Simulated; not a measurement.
# Bands by layer and vacuum level of monolayer H-MoS2, part 3 of 3

How far below the vacuum do the levels of monolayer H-MoS2 lie, and where along the normal do they sit?

What experiments report for this system:
- Band energy, valence band maximum at K above that at Gamma: 0.16 eV (scanning tunnelling spectroscopy; monolayer grown on HOPG; 77 K; Difference of STS thresholds assigned to K and Gamma; monolayer on graphite). “Determination of band alignment in the single-layer MoS2/WSe2 heterojunction”, 2015, pmc:4518320.
- Spin–orbit splitting, valence band splitting at K: 144 meV (ARPES, EDC fit, hv=31 eV; MBE-grown epitaxial monolayer islands on graphene/Ir(111); 20 K; From a fit to the energy distribution curve at K; supported on graphene/Ir(111)). “Narrow photoluminescence peak of epitaxial MoS2 on graphene/Ir(111)”, 2018, arxiv:1809.01886.
- Spin–orbit splitting, valence band splitting at K: 145 meV (ARPES; epitaxial monolayer on gold; Literature value cited from ref. 46; epitaxial monolayer on gold, substrate interaction possible). Quoted in “Excitons, trions and Rydberg states in monolayer MoS2 revealed by low temperature photocurrent spectroscopy”, 2020, arxiv:2004.02526.

DFT, r2SCAN, plane-wave PAW, default files, scalar-relativistic (the session's first sound run).

So far, gap on the k-mesh (eV): step 2 (the crystal that the slab is cut from) 1.18; step 3 (relaxing the atoms) 1.67.

### Step 4. Layer-resolved bands, DOS and potential (continued)

Maxima picked by a test of local sharpness, so broad peaks and shoulders can be missing; peaks within 0.45 eV of a curve's cut are left out. Valence peaks, by row:

| photon energy (eV) | binding energy (eV) | height (% of the maximum within 13 eV) | main shell | its share (%) |
| --- | --- | --- | --- | --- |
| 40.8 | 12.77 | 63.85 | Mo 4d | 56.58 |
| 40.8 | 5.368 | 77.91 | Mo 4d | 85.35 |
| 40.8 | 4.668 | 25.34 | Mo 4d | 81.1 |
| 40.8 | 4.068 | 75.75 | Mo 4d | 78.36 |
| 40.8 | 3.418 | 93.53 | Mo 4d | 84.06 |
| 40.8 | 2.768 | 46.23 | Mo 4d | 89.11 |
| 40.8 | 2.268 | 56.59 | Mo 4d | 85.28 |
| 40.8 | 1.968 | 57.87 | Mo 4d | 76.27 |
| 40.8 | 0.8179 | 100 | Mo 4d | 95.2 |
| 1487 | 14.12 | 12.71 | S 3s | 87.36 |
| 1487 | 12.82 | 100 | S 3s | 85.79 |
| 1487 | 5.368 | 40.49 | Mo 4d | 62.15 |
| 1487 | 4.718 | 14.34 | Mo 4d | 53.3 |
| 1487 | 4.068 | 48.1 | Mo 4d | 46.7 |
| 1487 | 3.418 | 49.57 | Mo 4d | 60.03 |
| 1487 | 1.918 | 35.48 | S 3p | 46.45 |
| 1487 | 0.8179 | 42.69 | Mo 4d | 84.39 |
| 5415 | 14.12 | 14.57 | S 3s | 84.02 |
| 5415 | 12.82 | 100 | S 3s | 94.61 |
| 5415 | 5.368 | 15.85 | Mo 4d | 53.72 |
| 5415 | 4.068 | 24.08 | S 3s | 36.26 |
| 5415 | 3.418 | 18.94 | Mo 4d | 53.17 |
| 5415 | 1.918 | 14.23 | S 3p | 40.01 |
| 5415 | 0.8179 | 15.6 | Mo 4d | 78.14 |

From the valence-band maximum. Planar mean, electrostatic potential against z:

| z (Å) | planar mean, electrostatic potential (eV) |
| --- | --- |
| 0 | 6.10 |
| 1 | 6.10 |
| 2 | 6.10 |
| 3 | 6.10 |
| 4 | 6.10 |
| 5 | 6.09 |
| 6 | 5.67 |
| 7 | -3.29 |
| 8 | -6.70 |
| 9 | -18.3 |
| 10 | -6.38 |
| 11 | -4.91 |
| 12 | 5.49 |
| 13 | 6.08 |
| 14 | 6.10 |
| 15 | 6.10 |
| 16 | 6.10 |
| 17 | 6.10 |

The intensity has structure finer than the step of the table below, so its rows give means over 1 eV, whole bins alone (the curve runs from -16.6 to 1.41 eV). Peaks (eV: height): S K-beta -3.5: 95.6, -1.9: 99.8; S K-beta, E along x -5.3: 84.0, -3.4: 102; S K-beta, E along y -5.3: 84.0, -3.4: 102; S K-beta, E along z -4.0: 119, -1.7: 133; S L2,3 -12.9: 99.8.

Shapes are the site's partial DOS without matrix elements, which overweights lines from ligand s bands. The intensity by emission energy less the core level's binding energy, zero at the valence-band maximum; means over each step; values in % of the unpolarised maximum:

| emission energy less the core level's binding energy (eV) | S K-beta | S K-beta, E along x | S K-beta, E along y | S K-beta, E along z | S L2,3 | Mo L-beta2 |
| --- | --- | --- | --- | --- | --- | --- |
| -16 | 0.399 | 0.374 | 0.374 | 0.447 | 0.153 | 3.13 |
| -15 | 0.789 | 0.667 | 0.667 | 1.03 | 3.88 | 5.43 |
| -14 | 1.97 | 1.75 | 1.75 | 2.42 | 18.4 | 11.8 |
| -13 | 3.20 | 2.86 | 2.86 | 3.88 | 76.5 | 21.3 |
| -12 | 1.32 | 1.20 | 1.20 | 1.57 | 9.41 | 15.3 |
| -11 | 1.01 | 0.996 | 0.996 | 1.04 | 0.270 | 8.22 |
| -10 | 1.27 | 1.29 | 1.29 | 1.25 | 0.110 | 6.95 |
| -9 | 1.85 | 1.90 | 1.90 | 1.75 | 0.0634 | 8.21 |
| -8 | 3.15 | 3.30 | 3.30 | 2.85 | 0.0454 | 12.2 |
| -7 | 7.91 | 8.68 | 8.68 | 6.37 | 0.0518 | 23.1 |
| -6 | 42.2 | 47.4 | 47.4 | 31.7 | 1.06 | 51.0 |
| -5 | 69.8 | 75.8 | 75.8 | 57.9 | 1.75 | 76.2 |
| -4 | 88.0 | 79.7 | 79.7 | 105 | 5.63 | 91.7 |
| -3 | 83.5 | 91.1 | 91.1 | 68.2 | 1.28 | 98.6 |
| -2 | 93.2 | 83.0 | 83.0 | 114 | 2.12 | 92.0 |
| -1 | 64.4 | 49.9 | 49.9 | 93.4 | 1.10 | 91.7 |
| 0 | 19.4 | 14.7 | 14.7 | 28.7 | 0.310 | 64.8 |

Recipe: projected DOS times atomic cross section and asymmetry factor (unpolarised light, 54.7° from the beam), occupied states only, Fermi edge at 20 K, a Lorentzian width of 0.1 eV growing by 0 eV per eV of binding energy, and a resolution of 0.2 eV. Each atom is damped by exp[−depth/(λ cos θ)], θ = 30° from the normal, λ from the universal curve. Curves are cut 10 eV under the photon energy, above any shell that the free atom's threshold puts out of reach, or at the lower edge of the window: 16.6 eV at 40.8 eV, 16.6 eV at 1486.7 eV and 16.6 eV at 5414.7 eV. A star in tables and legends marks shells that hold the states left over by the projection (1.1 % of the filled ones), a stand-in for orbitals that the files don't project on. Matrix elements of the solid and inelastic losses aren't modelled, nor non-dipole terms, which matter above 3 keV.

Share of each shell in the spectrum's area (%), by photon energy:

| shell | 40.8 eV | 1486.7 eV | 5414.7 eV |
| --- | --- | --- | --- |
| S 3s | 7.9 | 34.3 | 60.7 |
| S 3p | 12.4 | 21.6 | 12.0 |
| Mo 5s | 0.1 | 1.1 | 3.6 |
| Mo 4d | 79.5 | 42.8 | 23.2 |

Cross sections used, in Mb an electron:

| shell | 40.8 eV | 1486.7 eV | 5414.7 eV |
| --- | --- | --- | --- |
| S 3s | 0.21 | 9.8e-4 | 4.3e-5 |
| S 3p | 0.14 | 2.5e-4 | 3.5e-6 |
| Mo 5s | 0.027 | 2.2e-4 | 1.8e-5 |
| Mo 4d | 1.6 | 8.4e-4 | 1.1e-5 |

Regions along c: top from 10.2 to 14.6 Å, middle from 8.3 to 9.8 Å.

States with weight above 0.08 nearest the zero at K of the zone, within the window kept, -6.1 to 4.0 eV (levels that the program groups as degenerate share a row):

| E (eV) | weight, total | weight, top | weight, middle |
| --- | --- | --- | --- |
| -5.71 | 1.00 | 0.24 | 0.29 |
| -4.85 | 1.00 | 0.33 | 0.12 |
| -4.29 | 1.00 | 0.28 | 0.25 |
| -3.79 | 1.00 | 0.26 | 0.41 |
| -3.06 | 1.00 | 0.39 | 0.07 |
| -2.32 | 1.00 | 0.28 | 0.29 |
| -0.09 | 1.00 | 0.09 | 0.77 |
| 1.67 | 1.00 | 0.05 | 0.75 |
| 3.26 | 1.00 | 0.24 | 0.46 |
| 3.71 | 1.00 | 0.11 | 0.70 |

States with weight above 0.08 nearest the zero at Γ of the zone, within the window kept, -6.1 to 4.0 eV (levels that the program groups as degenerate share a row):

| E (eV) | weight, total | weight, top | weight, middle |
| --- | --- | --- | --- |
| -5.91 | 1.00 | 0.22 | 0.48 |
| -2.87 | 2.00 | 0.24 | 1.25 |
| -1.91 | 1.00 | 0.31 | 0.16 |
| -1.72 | 2.00 | 0.37 | 0.84 |
| 0.00 | 1.00 | 0.19 | 0.42 |
| 2.88 | 2.00 | 0.50 | 0.73 |
| 3.15 | 2.00 | 0.60 | 0.68 |

States with weight above 0.08 nearest the zero at M of the zone, within the window kept, -6.1 to 4.0 eV (levels that the program groups as degenerate share a row):

| E (eV) | weight, total | weight, top | weight, middle |
| --- | --- | --- | --- |
| -6.07 | 1.00 | 0.29 | 0.23 |
| -5.02 | 1.00 | 0.34 | 0.15 |
| -4.31 | 1.00 | 0.23 | 0.44 |
| -3.44 | 1.00 | 0.21 | 0.37 |
| -2.02 | 1.00 | 0.32 | 0.23 |
| -1.18 | 1.00 | 0.32 | 0.17 |
| -0.70 | 1.00 | 0.16 | 0.53 |
| 2.31 | 1.00 | 0.04 | 0.88 |
| 2.84 | 1.00 | 0.07 | 0.75 |

The largest force component on a free atom is 0.008 eV/Å, so the atoms are at rest for these settings too.

### Step 5. With spin–orbit coupling

This step: DFT, r2SCAN, plane-wave PAW, default files, with spin-orbit coupling.

Spin–orbit coupling splits and shifts levels of heavy atoms, so the bands are solved again with spinors.

Contents of input.yaml:

```yaml
crystal:
  lattice:
    - [3.1837189488, 3.0e-10, 0.0]
    - [-1.5918594747, 2.757181488, 0.0]
    - [0.0, 0.0, 18.1039034533]
  atoms:
    - { symbol: S, position: [0.6666666667, 0.3333333333, 0.585724702] }
    - { symbol: Mo, position: [0.3333333333, 0.6666666667, 0.5] }
    - { symbol: S, position: [0.6666666667, 0.3333333333, 0.414275298] }
kpoints:
  mp_grid: { grid: [12, 12, 1] }
  band_path:
    path:
      - [0.3333333333333, 0.3333333333333, 0.0]
      - [0.0, 0.0, 0.0]
      - [0.5, 0.0, 0.0]
      - [0.3333333333333, 0.3333333333333, 0.0]
    npoints: 20
scf:
  occupations: { method: fermi_dirac, width: 0.02 }
  n_extra_bands: 16
hamiltonian:
  xc: r2scan
  pseudopotentials: { kind: paw_fr }
output:
  forces: true
  write_potential: true
  volumetric_format: []
  fatbands: true
magnetization:
  noncollinear: true
  spin_orbit: true
```

Command:

```bash
dft run input.yaml --threads 2 --pin off --max-ram 4096MiB --backend cpu --events-out ev --progress --plain --runs-dir out
```

Numbers of over 12 decimals in the logs are rounded to 6 here.

The program printed:

```text
[...]
non-collinear run that drives no moment, with spin-orbit: no starting moment large enough to seed its density (crystal.atoms[].spin), no starting occupations that ask for one, no magnetisation constraint and no magnetic field, so the semilocal B_xc is pinned to zero
Crystal: 3 atoms, lattice volume = 158.918 Å³
Basis set: ecut = 500 eV, 4033 PW (Γ), exchange–correlation on 96×96×540 points (64 copies of the dense FFT grid, shifted against one another)
Bands: 42, of which v1, the nominal top of the filled ones, is band 26 counted from 1 (25 counted from 0)
Symmetry: 12 space group operations + 12 with time reversal
[...]
k-points: 19 of 144 (time reversal used)
Projection manifold: j_resolved (fully-relativistic pseudo-atomic orbitals)
[...]
SCF iter   1: F=—  HF=-6777.085461 eV  |F-HF|=—  |Δ(HF+E_count)|=         —  Δρ=5.23e-2  dr2=6.86e0  dr2_τ=8.89e-2  dr2_m=0.00e0 (ungated)  ethr=3.10e-3  |M|=0.00e0 ∫|m|=0.00e0 μB  |m|>n=0.0e0 m-floor=0.0e0 τ_xc=0.0e0  β_m=0.30  ⟨swp⟩=11.7  Hψ=5576  notcnv=0  defer=48
[...]
SCF iter   9: F=-6775.794971 eV  HF=-6775.794971 eV  |F-HF|=6.04e-9  |Δ(HF+E_count)|=   8.96e-8  Δρ=1.78e-6  dr2=7.91e-9  dr2_τ=2.03e-10  dr2_m=0.00e0 (ungated)  ethr=1.86e-10  |M|=0.00e0 ∫|m|=0.00e0 μB  |m|>n=0.0e0 m-floor=0.0e0 τ_xc=0.0e0  ⟨swp⟩=9.8  Hψ=5299  notcnv=0
SCF 1 converged in 9 iterations: F = -6775.794971 eV  dr2 = 7.91e-9
[...]
SCF converged after 9 iterations
Magnetization: |M| = 0.0000 μB,  M = (+0.0000, +0.0000, +0.0000) μB
Absolute magnetization: 0.0000 μB (∫|m|)
  site 0: m = (+0.0000, +0.0000, +0.0000) μB, |m| = 0.0000 μB  (R = 0.99 Å)
  site 1: m = (+0.0000, +0.0000, +0.0000) μB, |m| = 0.0000 μB  (R = 0.99 Å)
  site 2: m = (+0.0000, +0.0000, +0.0000) μB, |m| = 0.0000 μB  (R = 0.99 Å)
Free energy (F): -6775.794971 eV
[...]
Internal energy: -6775.794971 eV  (E = F + TS)
E sigma→0 (E₀):  -6775.794971 eV
Fermi energy:    0.215103 eV
[...]
--- Forces (eV/Å), atoms counted from 1 ---
  atom   1  S     -0.00000000    -0.00000000     0.00905649
  atom   2  Mo    -0.00000000    -0.00000000     0.00000000
  atom   3  S      0.00000000    -0.00000000    -0.00905649
  max |Σ_I F_I| component: 1.48e-16 eV/Å
--- Band table (eV; the first three rows and the last of 19) ---
  k-point 0: bands = [... 22 lower, -2.2967, -2.2967, -0.6168, -0.6168, 2.2205, 2.2205, 2.2993, 2.2993, ... 12 higher]
  k-point 1: bands = [... 22 lower, -1.9445, -1.9445, -0.6776, -0.6776, 2.1382, 2.1382, 2.2601, 2.2601, ... 12 higher]
  k-point 2: bands = [... 22 lower, -1.8293, -1.8293, -0.9360, -0.9360, 1.8229, 1.8229, 2.1060, 2.1060, ... 12 higher]
  k-point 18: bands = [... 22 lower, -2.9542, -2.9309, -0.7866, -0.6350, 1.0488, 1.0520, 2.6241, 2.6563, ... 12 higher]
```

The job ended after 2.3 min (2 threads of Arm Neoverse V2, shared host; peak memory 1.1 GiB).

Numbers from this step:

```yaml
free_energy: -6775.7950 eV
fermi_energy: 0.2151 eV
gap_on_the_k_mesh: 1.666 eV
gap_on_the_path: 1.666 eV
least_direct_gap_on_the_path: 1.684 eV
valence_top_on_path: 0 eV
ionisation_potential_upper_face: 6.100 eV
upper_vacuum_level_less_the_lowest_empty_level_kohn_sham_affinity: 4.434 eV
ionisation_potential_lower_face: 6.100 eV
```

Electronic bands along the path, in eV, zero at the valence-band maximum; v1 is the highest filled band, c1 the lowest empty one:

| point | v4 | v3 | v2 | v1 | c1 | c2 | c3 | c4 |
| --- | --- | --- | --- | --- | --- | --- | --- | --- |
| K | -2.34 | -2.31 | -0.17 | -0.02 | 1.67 | 1.67 | 3.24 | 3.27 |
| halfway | -1.20 | -1.16 | -0.91 | -0.84 | 2.02 | 2.10 | 2.56 | 2.58 |
| Γ | -1.68 | -1.68 | 0.00 | 0.00 | 2.84 | 2.84 | 2.92 | 2.92 |
| halfway | -1.45 | -1.45 | -0.78 | -0.78 | 2.30 | 2.30 | 2.46 | 2.46 |
| M | -1.18 | -1.18 | -0.70 | -0.70 | 2.30 | 2.30 | 2.84 | 2.84 |
| halfway | -2.04 | -2.04 | -0.48 | -0.36 | 2.14 | 2.19 | 3.08 | 3.23 |
| K | -2.34 | -2.31 | -0.17 | -0.02 | 1.67 | 1.67 | 3.24 | 3.27 |

Side by side:

| quantity | this run | base run | difference |
| --- | --- | --- | --- |
| ionisation potential, upper face (eV) | 6.0996 | 6.1041 | -0.00450 |
| upper vacuum level less the lowest empty level (Kohn–Sham affinity) (eV) | 4.434 | 4.4314 | 0.00260 |
| gap on the k-mesh (eV) | 1.6656 | 1.6726 | -0.00700 |

The path shows an indirect gap of 1.67 eV (valence top at Γ, conduction bottom at K). The least direct gap is 1.68 eV.

### Step 6. Density and potential on the grid

This step: DFT, r2SCAN, plane-wave PAW, default files, scalar-relativistic.

The density, the localisation function and the potential are written on the grid, to look at the bonding.

Contents of input.yaml:

```yaml
crystal:
  lattice:
    - [3.1837189488, 3.0e-10, 0.0]
    - [-1.5918594747, 2.757181488, 0.0]
    - [0.0, 0.0, 18.1039034533]
  atoms:
    - { symbol: S, position: [0.6666666667, 0.3333333333, 0.585724702] }
    - { symbol: Mo, position: [0.3333333333, 0.6666666667, 0.5] }
    - { symbol: S, position: [0.6666666667, 0.3333333333, 0.414275298] }
kpoints:
  mp_grid: { grid: [12, 12, 1] }
scf:
  occupations: { method: fermi_dirac, width: 0.02 }
  n_extra_bands: 8
hamiltonian:
  xc: r2scan
  pseudopotentials: { kind: paw }
output:
  forces: true
  write_density: true
  write_potential: true
  elf: true
  volumetric_format: npy
```

The program printed:

```text
[...]
Crystal: 3 atoms, lattice volume = 158.918 Å³
Basis set: ecut = 500 eV, 4033 PW (Γ), exchange–correlation on 96×96×540 points (64 copies of the dense FFT grid, shifted against one another)
Bands: 21, of which v1, the nominal top of the filled ones, is band 13 counted from 1 (12 counted from 0)
Symmetry: 12 space group operations
[...]
k-points: 19 of 144 (time reversal used)
[...]
SCF iter   1: F=—  HF=-6782.074384 eV  |F-HF|=—  |Δ(HF+E_count)|=         —  Δρ=5.58e-3  dr2=5.20e-2  dr2_τ=5.05e-2  ethr=1.77e-3  ⟨swp⟩=9.2  Hψ=2720  notcnv=0
[...]
SCF iter   8: F=-6782.120797 eV  HF=-6782.120797 eV  |F-HF|=2.35e-8  |Δ(HF+E_count)|=   4.34e-7  Δρ=3.10e-6  dr2=1.08e-8  dr2_τ=2.06e-9  ethr=3.85e-10  ⟨swp⟩=19.5  Hψ=3743  notcnv=0
SCF 1 converged in 8 iterations: F = -6782.120797 eV  dr2 = 1.08e-8
[...]
SCF converged after 8 iterations
Free energy (F): -6782.120797 eV
[...]
Internal energy: -6782.120797 eV  (E = F + TS)
E sigma→0 (E₀):  -6782.120797 eV
Fermi energy:    0.210639 eV
[...]
--- Forces (eV/Å), atoms counted from 1 ---
  atom   1  S     -0.00000000    -0.00000000     0.00791666
  atom   2  Mo    -0.00000000    -0.00000000     0.00000000
  atom   3  S     -0.00000000    -0.00000000    -0.00791666
  max |Σ_I F_I| component: 1.71e-16 eV/Å
--- Band table (eV; the first three rows and the last of 19) ---
  k-point 0: bands = [... 9 lower, -2.5306, -2.3386, -2.3386, -0.6215, 2.2620, 2.2620, 2.5236, 2.5236, ... 4 higher]
  k-point 1: bands = [... 9 lower, -3.0854, -2.5065, -1.9452, -0.6818, 2.1477, 2.2564, 2.4018, 2.4496, ... 4 higher]
  k-point 2: bands = [... 9 lower, -3.0754, -2.9038, -1.8289, -0.9392, 1.8276, 2.1182, 2.1264, 2.8825, ... 4 higher]
  k-point 18: bands = [... 9 lower, -4.4130, -3.6797, -2.9421, -0.7128, 1.0512, 2.6407, 3.0892, 4.5146, ... 4 higher]
```

It took 7.2 s on 2 threads; peak memory 0.65 GiB.

This step gave:

```
free energy                                                         : -6782.1208 eV
Fermi energy                                                        : 0.2106 eV
gap on the k-mesh                                                   : 1.673 eV
ionisation potential, upper face                                    : 6.104 eV
upper vacuum level less the lowest empty level (Kohn–Sham affinity) : 4.431 eV
ionisation potential, lower face                                    : 6.104 eV
```

Electrostatic potential energy in the ca plane at fractional y = 0.333, with atoms of S within 0.2 Å of it. With pseudopotentials it is smooth inside the atoms' cores, unlike the true potential.

Ten even steps from '0' (-34 eV) to '9' (5 eV), each cell a mean:
```
99999999999999998535777763379999999999999999
99999999999999995000588720028999999999999999
99999999999999994010488710117999999999999999
99999999999999996000588730038999999999999999
99999999999999998646777775579999999999999999
99999999999999999988754688899999999999999999
99999999999999999998743588999999999999999999
99999999999999999888765688899999999999999999
```
Columns run along c (18.1 Å; values clipped at the 3rd and 97th percentile), rows up along a (3.2 Å). Atoms in or near the plane, at fractional coordinates: S at (0.59, 0.67), S at (0.41, 0.67).

ELF in the ca plane at fractional y = 0.333, with atoms of S within 0.2 Å of it. It is the smooth field of the valence electrons, not physical close to the nuclei.

Ten even steps from '0' (0.00) to '9' (0.94), each cell a mean:
```
00000000000002578888621478898631000000000000
00000000000014799846732674599863000000000000
00000000000025899603732661299973100000000000
00000000000014799857732585699862000000000000
00000000000001478888521378888630000000000000
00000000000000013454223235542100000000000000
00000000000000000111134111100000000000000000
00000000000000124565222246653100000000000000
```
Columns run along c (18.1 Å), rows up along a (3.2 Å). Atoms in or near the plane, at fractional coordinates: S at (0.59, 0.67), S at (0.41, 0.67).

Valence density in the ca plane at fractional y = 0.333, with atoms of S within 0.2 Å of it. It is the smooth field of the valence electrons, not physical close to the nuclei.

Ten even steps from '0' (0.0 e/Å³) to '9' (1.1 e/Å³), each cell a mean:
```
00000000000000002677432367741000000000000000
00000000000000016979632488883000000000000000
00000000000000027827732484594100000000000000
00000000000000015989632489883000000000000000
00000000000000002566433357631000000000000000
00000000000000000122356322210000000000000000
00000000000000000011267421100000000000000000
00000000000000001233345333210000000000000000
```
Columns run along c (18.1 Å), rows up along a (3.2 Å). Atoms in or near the plane, at fractional coordinates: S at (0.59, 0.67), S at (0.41, 0.67).

### Step 7. Outcome

| Property | Result |
| --- | --- |
| ionisation potential | 6.10 eV |
| electron affinity (Kohn–Sham) | 4.43 eV |

What this shows: The valence top of monolayer H-MoS2 lies 6.10 eV below the vacuum and the lowest empty level 4.43 eV without spin–orbit coupling (6.10 and 4.43 eV with it). The gap on the path is indirect, from Γ to K; with spin–orbit coupling it is nearly direct (the least direct gap, at K, is within 0.03 eV), 1.67 eV. The scalar-relativistic gap is 0.49 eV wider than in the crystal as given, the usual direction, since the bands that disperse along the stacking narrow in few sheets; relaxation of the sheet may add to it. At 1486.7 eV the valence spectrum has its highest listed peaks within 13 eV at 0.8 eV (Mo 4d), 3.4 eV (Mo 4d), 4.1 eV (mixed, Mo 4d leading), 5.4 eV (Mo 4d) and 12.8 eV (S 3s). The shell named is the one with most of the intensity, cross sections included, not always the one with most states there. In the main run, from 1486.7 eV towards hard X-rays the S 3s share grows by 26 points, as its cross section falls more slowly with photon energy than those of the shells it gains on. With spin-orbit coupling on, the ionisation potential stays within 0.02 eV. Against experiment, the valence top at K less that at Γ, with spin–orbit coupling, is -0.02 eV here and 0.16 eV measured (“Determination of band alignment in the single-layer MoS2/WSe2 heterojunction”, 2015, pmc:4518320), 0.18 eV lower in the calculation. Against experiment, the spin–orbit splitting of the valence top at K is 0.15 eV here and 0.14 eV measured (“Narrow photoluminescence peak of epitaxial MoS2 on graphene/Ir(111)”, 2018, arxiv:1809.01886), alike to 0.05 eV. The measured sheets lay on substrates, which the free-standing cell leaves out. The affinity uses the Kohn–Sham gap, which is too small, so the true affinity is lower and the true ionisation potential usually higher.

[Logs are printed without paths, hosts, clocks, repeated set-up lines and the standing remarks that a program may print on its own settings, such as how far it seeks lower states.]

[Hosts, paths, dates, database ids (printed as entryN), source tags and the programs' standing remarks are cut or masked in the printed files.]

[Maps of the electrostatic potential energy from the program leave out the sawtooth potential of an applied field or a dipole correction, so their vacuum need not be flat; work functions include it.]
